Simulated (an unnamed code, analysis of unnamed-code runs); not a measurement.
# monolayer B2S2O9 with N_O, part 2 of 3

We look for the structure, spin, formation energy and gap states of neutral N_O in monolayer B2S2O9. Model: a cell of 78 host atoms with 1 O taken out and 1 N put in.

unnamed code; plane-wave PAW DFT, PBEsol; supercells relaxed in a periodic cell with vacuum, the primitive cell and the final single points with the Coulomb interaction cut along the normal.

So far, gap on the k-mesh (eV): step 4 (band edges against the vacuum level) 6.99.

**5. Relaxing the neutral defect**

Level of this step: plane-wave PAW DFT, PBEsol, fully periodic cell with vacuum; relaxation of a defect in a monolayer at fixed charge, a uniform background where charged (unnamed code).

Atoms start from random displacements, so no symmetry is imposed. The relaxation runs in a plain periodic cell, 21 Å high against 41 Å with the cut-off, with 14 Å between the perfect sheet and its image; that is cheaper, but a defect with a dipole feels the field of its images there. The electron count is odd, and the moment is held at 1 μB.

q0_M1.relax/input.yaml reads:

```yaml
crystal:
  lattice:
    - [8.85076636, -0.02048599, 0.0]
    - [-5.96718805, 11.11387713, 0.0]
    - [0.0, 0.0, 21.0]
  atoms:
    - { symbol: B, position: [-0.00117419, -3.46e-05, 0.55941973] }
    - { symbol: B, position: [0.47034437, 0.32380492, 0.44058027] }
    - { symbol: S, position: [0.17574656, 0.22599611, 0.61014856] }
    - { symbol: S, position: [0.29342362, 0.09855513, 0.38985144] }
    - { symbol: O, position: [0.18960458, 0.27675216, 0.67133609] }
    - { symbol: O, position: [0.33665182, 0.22677561, 0.58427156] }
    - { symbol: O, position: [0.12762912, 0.28777183, 0.55731154] }
    - { symbol: O, position: [0.04470006, 0.09332086, 0.61048122] }
    - { symbol: O, position: [0.27956561, 0.14007251, 0.32866391] }
    - { symbol: O, position: [0.13251837, 0.32539779, 0.41572844] }
    - { symbol: O, position: [0.34154106, 0.19240915, 0.44268846] }
    - { symbol: O, position: [0.42447013, 0.05324421, 0.38951878] }
    - { symbol: O, position: [0.48458509, 0.04156828, 0.5] }
    - { symbol: B, position: [-0.00117419, 0.33329873, 0.55941973] }
    - { symbol: B, position: [0.47034437, 0.65713825, 0.44058027] }
    - { symbol: S, position: [0.17574656, 0.55932945, 0.61014856] }
    - { symbol: S, position: [0.29342362, 0.43188847, 0.38985144] }
    - { symbol: O, position: [0.18960458, 0.61008549, 0.67133609] }
    - { symbol: O, position: [0.33665182, 0.56010894, 0.58427156] }
    - { symbol: O, position: [0.12762912, 0.62110517, 0.55731154] }
    - { symbol: O, position: [0.04470006, 0.42665419, 0.61048122] }
    - { symbol: O, position: [0.27956561, 0.47340584, 0.32866391] }
    - { symbol: O, position: [0.13251837, 0.65873113, 0.41572844] }
    - { symbol: O, position: [0.34154106, 0.52574248, 0.44268846] }
    - { symbol: O, position: [0.42447013, 0.38657755, 0.38951878] }
    - { symbol: "N", position: [0.48458509, 0.37490161, 0.5] }
    - { symbol: B, position: [-0.00117419, 0.66663207, 0.55941973] }
    - { symbol: B, position: [0.47034437, 0.99047159, 0.44058027] }
    - { symbol: S, position: [0.17574656, 0.89266278, 0.61014856] }
    - { symbol: S, position: [0.29342362, 0.7652218, 0.38985144] }
    - { symbol: O, position: [0.18960458, 0.94341883, 0.67133609] }
    - { symbol: O, position: [0.33665182, 0.89344228, 0.58427156] }
    - { symbol: O, position: [0.12762912, 0.9544385, 0.55731154] }
    - { symbol: O, position: [0.04470006, 0.75998752, 0.61048122] }
    - { symbol: O, position: [0.27956561, 0.80673917, 0.32866391] }
    - { symbol: O, position: [0.13251837, 0.99206446, 0.41572844] }
    - { symbol: O, position: [0.34154106, 0.85907581, 0.44268846] }
    - { symbol: O, position: [0.42447013, 0.71991088, 0.38951878] }
    - { symbol: O, position: [0.48458509, 0.70823495, 0.5] }
    - { symbol: B, position: [0.49882581, -3.46e-05, 0.55941973] }
    - { symbol: B, position: [0.97034437, 0.32380492, 0.44058027] }
    - { symbol: S, position: [0.67574656, 0.22599611, 0.61014856] }
    - { symbol: S, position: [0.79342362, 0.09855513, 0.38985144] }
    - { symbol: O, position: [0.68960458, 0.27675216, 0.67133609] }
    - { symbol: O, position: [0.83665182, 0.22677561, 0.58427156] }
    - { symbol: O, position: [0.62762912, 0.28777183, 0.55731154] }
    - { symbol: O, position: [0.54470006, 0.09332086, 0.61048122] }
    - { symbol: O, position: [0.77956561, 0.14007251, 0.32866391] }
    - { symbol: O, position: [0.63251837, 0.32539779, 0.41572844] }
    - { symbol: O, position: [0.84154106, 0.19240915, 0.44268846] }
    - { symbol: O, position: [0.92447013, 0.05324421, 0.38951878] }
    - { symbol: O, position: [0.98458509, 0.04156828, 0.5] }
    - { symbol: B, position: [0.49882581, 0.33329873, 0.55941973] }
    - { symbol: B, position: [0.97034437, 0.65713825, 0.44058027] }
    - { symbol: S, position: [0.67574656, 0.55932945, 0.61014856] }
    - { symbol: S, position: [0.79342362, 0.43188847, 0.38985144] }
    - { symbol: O, position: [0.68960458, 0.61008549, 0.67133609] }
    - { symbol: O, position: [0.83665182, 0.56010894, 0.58427156] }
    - { symbol: O, position: [0.62762912, 0.62110517, 0.55731154] }
    - { symbol: O, position: [0.54470006, 0.42665419, 0.61048122] }
    - { symbol: O, position: [0.77956561, 0.47340584, 0.32866391] }
    - { symbol: O, position: [0.63251837, 0.65873113, 0.41572844] }
    - { symbol: O, position: [0.84154106, 0.52574248, 0.44268846] }
    - { symbol: O, position: [0.92447013, 0.38657755, 0.38951878] }
    - { symbol: O, position: [0.98458509, 0.37490161, 0.5] }
    - { symbol: B, position: [0.49882581, 0.66663207, 0.55941973] }
    - { symbol: B, position: [0.97034437, 0.99047159, 0.44058027] }
    - { symbol: S, position: [0.67574656, 0.89266278, 0.61014856] }
    - { symbol: S, position: [0.79342362, 0.7652218, 0.38985144] }
    - { symbol: O, position: [0.68960458, 0.94341883, 0.67133609] }
    - { symbol: O, position: [0.83665182, 0.89344228, 0.58427156] }
    - { symbol: O, position: [0.62762912, 0.9544385, 0.55731154] }
    - { symbol: O, position: [0.54470006, 0.75998752, 0.61048122] }
    - { symbol: O, position: [0.77956561, 0.80673917, 0.32866391] }
    - { symbol: O, position: [0.63251837, 0.99206446, 0.41572844] }
    - { symbol: O, position: [0.84154106, 0.85907581, 0.44268846] }
    - { symbol: O, position: [0.92447013, 0.71991088, 0.38951878] }
    - { symbol: O, position: [0.98458509, 0.70823495, 0.5] }
basis:
  ecutwfc: 420
  xc_grid: 2
hamiltonian:
  xc: pbesol
kpoints:
  mp_grid: { grid: [2, 1, 1] }
magnetization:
  spin_polarized: true
  initial_magnetization: 1
  spin_locking: { lock_magnetization: hard }
scf:
  occupations: { method: fixed }
  max_iter: 60
output:
  forces: true
relax:
  f_tol: 0.02
  max_steps: 80
  random_displacement: { amplitude: 0.05, seed: 238 }
```

Command:

```console
dft run input.yaml --threads 4 --pin off --max-ram 15073MiB --backend cpu --events-out ev --progress --plain --runs-dir out
```

Numbers of over 12 decimals in the logs are rounded to 6 here.

The program printed:

```text
[...]
Crystal: 78 atoms, lattice volume = 2063.126 Å³
Basis set: ecut = 420 eV, 40291 PW (Γ), exchange–correlation on 120×180×288 points (8 copies of the dense FFT grid, shifted against one another)
Bands: 294, of which v1, the nominal top of the filled ones, is band 216 counted from 1 (215 counted from 0)
Symmetry: 1 space group operations
k-points: 2
[...]
Starting moments: Σ|m| = 1 μB on 78 of 78 sites
[...]
SCF iter   1: F=—  HF=-42601.531444 eV  |F-HF|=—  |Δ(HF+E_count)|=         —  Δρ=5.16e-2 (↑5.16e-2 ↓5.14e-2)  dr2=1.97e2  dr2_m=4.42e-1  M=1.000 μB ∫|m|=1.041 μB  β_m=0.30  ethr=3.10e-3  ⟨swp⟩=5.2  Hψ=4180  notcnv=0  defer=300
[...]
spin=Collinear: Resta preconditioning applied to the charge; magnetization (m = ρ↑ − ρ↓) channel mixes plain (no charge-response kernel on spin).
SCF iter   2: F=—  HF=-42549.135152 eV  |F-HF|=—  |Δ(HF+E_count)|=    5.24e1  Δρ=2.17e-2 (↑2.12e-2 ↓2.17e-2)  dr2=2.54e1  dr2_m=3.23e-1  M=1.000 μB ∫|m|=1.039 μB  β_m=0.37  ethr=3.10e-3  ⟨swp⟩=4.8  Hψ=2771  notcnv=0  defer=301
[...]
SCF iter  12: F=-42543.086860 eV  HF=-42543.086860 eV  |F-HF|=1.34e-8  |Δ(HF+E_count)|=   3.46e-8  Δρ=3.78e-6 (↑1.28e-6 ↓3.78e-6)  dr2=1.35e-7  dr2_m=9.29e-8  M=1.000 μB ∫|m|=1.072 μB  ethr=1.76e-10  ⟨swp⟩=3.0  Hψ=2492  notcnv=0
SCF 1 converged in 12 iterations: F = -42543.086860 eV  dr2 = 1.35e-7
[...]
relax step   1: F+E_penalty+E_count = -42543.08685972 eV  Δ(F+E_penalty+E_count) = +0.000e0 eV  max|allowed force component| = 8.228e0 eV/Å  Δτ_max = 0.0000 Å  (12 SCF iters, dr2 threshold 1.00e-5 eV, accepted)
[...]
relax step   2: F+E_penalty+E_count = -42545.63831893 eV  Δ(F+E_penalty+E_count) = -2.551e0 eV  max|allowed force component| = 3.912e0 eV/Å  Δτ_max = 0.0846 Å  (7 SCF iters, dr2 threshold 1.00e-4 eV, accepted)
relax step   3: F+E_penalty+E_count = -42546.96999771 eV  Δ(F+E_penalty+E_count) = -1.332e0 eV  max|allowed force component| = 6.019e-1 eV/Å  Δτ_max = 0.2000 Å  (9 SCF iters, dr2 threshold 1.00e-4 eV, accepted)
relax step   4: F+E_penalty+E_count = -42546.95858908 eV  Δ(F+E_penalty+E_count) = +1.141e-2 eV  max|allowed force component| = 1.670e0 eV/Å  Δτ_max = 0.2000 Å  (9 SCF iters, dr2 threshold 2.26e-5 eV, rejected (line search))
relax step   5: F+E_penalty+E_count = -42547.11040647 eV  Δ(F+E_penalty+E_count) = -1.404e-1 eV  max|allowed force component| = 1.886e-1 eV/Å  Δτ_max = 0.0970 Å  (11 SCF iters, accepted)
relax step   6: F+E_penalty+E_count = -42547.10679377 eV  Δ(F+E_penalty+E_count) = +3.613e-3 eV  max|allowed force component| = 2.140e-1 eV/Å  Δτ_max = 0.1000 Å  (10 SCF iters, dr2 threshold 2.22e-6 eV, rejected (line search))
relax step   7: F+E_penalty+E_count = -42547.12310696 eV  Δ(F+E_penalty+E_count) = -1.270e-2 eV  max|allowed force component| = 8.742e-2 eV/Å  Δτ_max = 0.0484 Å  (12 SCF iters, accepted)
relax step   8: F+E_penalty+E_count = -42547.12325301 eV  Δ(F+E_penalty+E_count) = -1.460e-4 eV  max|allowed force component| = 1.414e-1 eV/Å  Δτ_max = 0.0470 Å  (11 SCF iters, dr2 threshold 7.50e-7 eV, accepted)
relax step   9: F+E_penalty+E_count = -42547.12696773 eV  Δ(F+E_penalty+E_count) = -3.715e-3 eV  max|allowed force component| = 2.121e-2 eV/Å  Δτ_max = 0.0219 Å  (9 SCF iters, dr2 threshold 4.30e-6 eV, accepted)
[...]
relax step  10: F+E_penalty+E_count = -42547.12720883 eV  Δ(F+E_penalty+E_count) = -2.411e-4 eV  max|allowed force component| = 1.628e-2 eV/Å  Δτ_max = 0.0044 Å  (9 SCF iters, accepted)
SCF converged after 9 iterations
Stability checked in part: among states of this total moment the steps that led to this state did not find it unstable. No probe was made; neither looks for a lower state of another moment (fixed_total_moment; see scf.lower_state_search)
Magnetization: 1.0000 μB (216.0000 up, 215.0000 down)
Absolute magnetization: 1.0739 μB (∫|ρ↑−ρ↓|, with the PAW one-centre terms)
[...]
Per-site moments (μB) at R_I (Å): [(-1.6350139516476488e-5, 0.570051), (-0.00386279, 0.600297), (0.00030858, 0.583500), [... 75 left out ...]
Free energy (F): -42547.127209 eV
[...]
Internal energy: -42547.127209 eV  (E = F + TS)
E sigma→0 (E₀):  -42547.127209 eV
Fermi energy:    -3.063888 (↑ -3.528567, ↓ -3.063888) eV
[...]
--- Forces (eV/Å), atoms counted from 1 ---
  atom   1  B      0.00135303    -0.00292899    -0.00111420
  atom   2  B     -0.00090635    -0.00259551    -0.00857324
  [... 3 atoms left out ...]
  atom   6  O     -0.00004770     0.00059366     0.00309159
  [... 4 atoms left out ...]
  atom  11  O      0.00059076    -0.00597152    -0.00725068
  [... 12 atoms left out ...]
  atom  24  O     -0.00000508     0.00049750     0.00025575
  atom  25  O     -0.00015571    -0.00046570     0.00093880
  atom  26  N     -0.00185604     0.01627676     0.00161757
  [... 19 atoms left out ...]
  atom  46  O      0.00127374    -0.00052376     0.00161541
  [... 2 atoms left out ...]
  atom  49  O     -0.00441822    -0.00609654     0.00225718
  [... 3 atoms left out ...]
  atom  53  B      0.00041352    -0.00461965     0.00348373
  [... 6 atoms left out ...]
  atom  60  O     -0.00106181    -0.00197744    -0.00018965
  [... 18 atoms left out ...]
  max |Σ_I F_I| component: 1.57e-5 eV/Å
--- Relaxed structure (10 steps of the walk, 8 accepted, 0 SCFs on fresh bases) ---
  F+E_penalty+E_count = -42547.12720883 eV   max|allowed force component| = 1.628e-2 eV/Å
  atoms:
    - { symbol: B, position: [-0.000765, 3.2015999135796326e-5, 0.559158] }
    - { symbol: B, position: [0.466964, 0.322817, 0.437977] }
    [... 3 atoms left out ...]
    - { symbol: O, position: [0.338341, 0.228434, 0.584939] }
    [... 4 atoms left out ...]
    - { symbol: O, position: [0.338025, 0.191695, 0.440728] }
    [... 12 atoms left out ...]
    - { symbol: O, position: [0.340934, 0.523918, 0.440774] }
    - { symbol: O, position: [0.418177, 0.382734, 0.385139] }
    - { symbol: N, position: [0.483706, 0.378723, 0.500024] }
    [... 19 atoms left out ...]
    - { symbol: O, position: [0.631134, 0.289381, 0.558880] }
    [... 2 atoms left out ...]
    - { symbol: O, position: [0.631110, 0.326925, 0.415200] }
    [... 3 atoms left out ...]
    - { symbol: B, position: [0.501933, 0.334231, 0.561942] }
    [... 6 atoms left out ...]
    - { symbol: O, position: [0.551304, 0.426708, 0.614746] }
    [... 18 atoms left out ...]
```

The job ended after 11 min (4 threads of Arm Neoverse V1, shared host; peak memory 8.3 GiB; 41 min of CPU time).

In the next tables energies count from the displaced start, and moves from the positions in the input.

Relaxation path:

```
step  energy less that of the first step (eV)  largest force component (eV/Å)
   1                                   0.0000                          8.2276
   2                                  -2.5515                          3.9123
   3                                  -3.8831                          0.6019
   4                                  -3.8717                          1.6701
   5                                  -4.0235                          0.1886
   6                                  -4.0199                          0.2140
   7                                  -4.0362                          0.0874
   8                                  -4.0364                          0.1414
   9                                  -4.0401                          0.0212
  10                                  -4.0403                          0.0163
```

Relaxation steps 4, 6 were tried and not accepted.

The atoms that moved most (Å, from the sites as typed, ahead of the random displacement, the mean shift of all atoms taken out):

```
atom      dx      dy      dz  length
 O25  -0.036  -0.041  -0.092   0.107
 O60   0.054   0.002   0.090   0.105
 O44   0.060  -0.019   0.025   0.068
  O9  -0.009  -0.051  -0.037   0.064
 O22  -0.050   0.005  -0.039   0.064
 O57   0.031   0.033   0.043   0.063
  B2  -0.028  -0.010  -0.054   0.062
 S55   0.024   0.007   0.054   0.060
```

The atoms nearest to the centre after the run:

```
atom  distance (Å)
 N26         0.052
 B53         1.433
  B2         1.434
 O46         2.388
 O11         2.393
 O49         2.442
  O6         2.449
 O60         2.493
 O25         2.496
```

With the common shift of the atoms taken out, the largest displacement is 0.11 Å, and the sheet with its defect is 0.08 Å thicker than the perfect one.

(Continued in part 3 of 3.)

[Logs are printed without paths, hosts, clocks, repeated set-up lines and the standing remarks that a program may print on its own settings, such as how far it seeks lower states.]

[Hosts, paths, dates, database ids (printed as entryN), source tags and the programs' standing remarks are cut or masked in the printed files.]

[Maps of the electrostatic potential energy from the unnamed code leave out the sawtooth potential of an applied field or a dipole correction, so their vacuum need not be flat.]
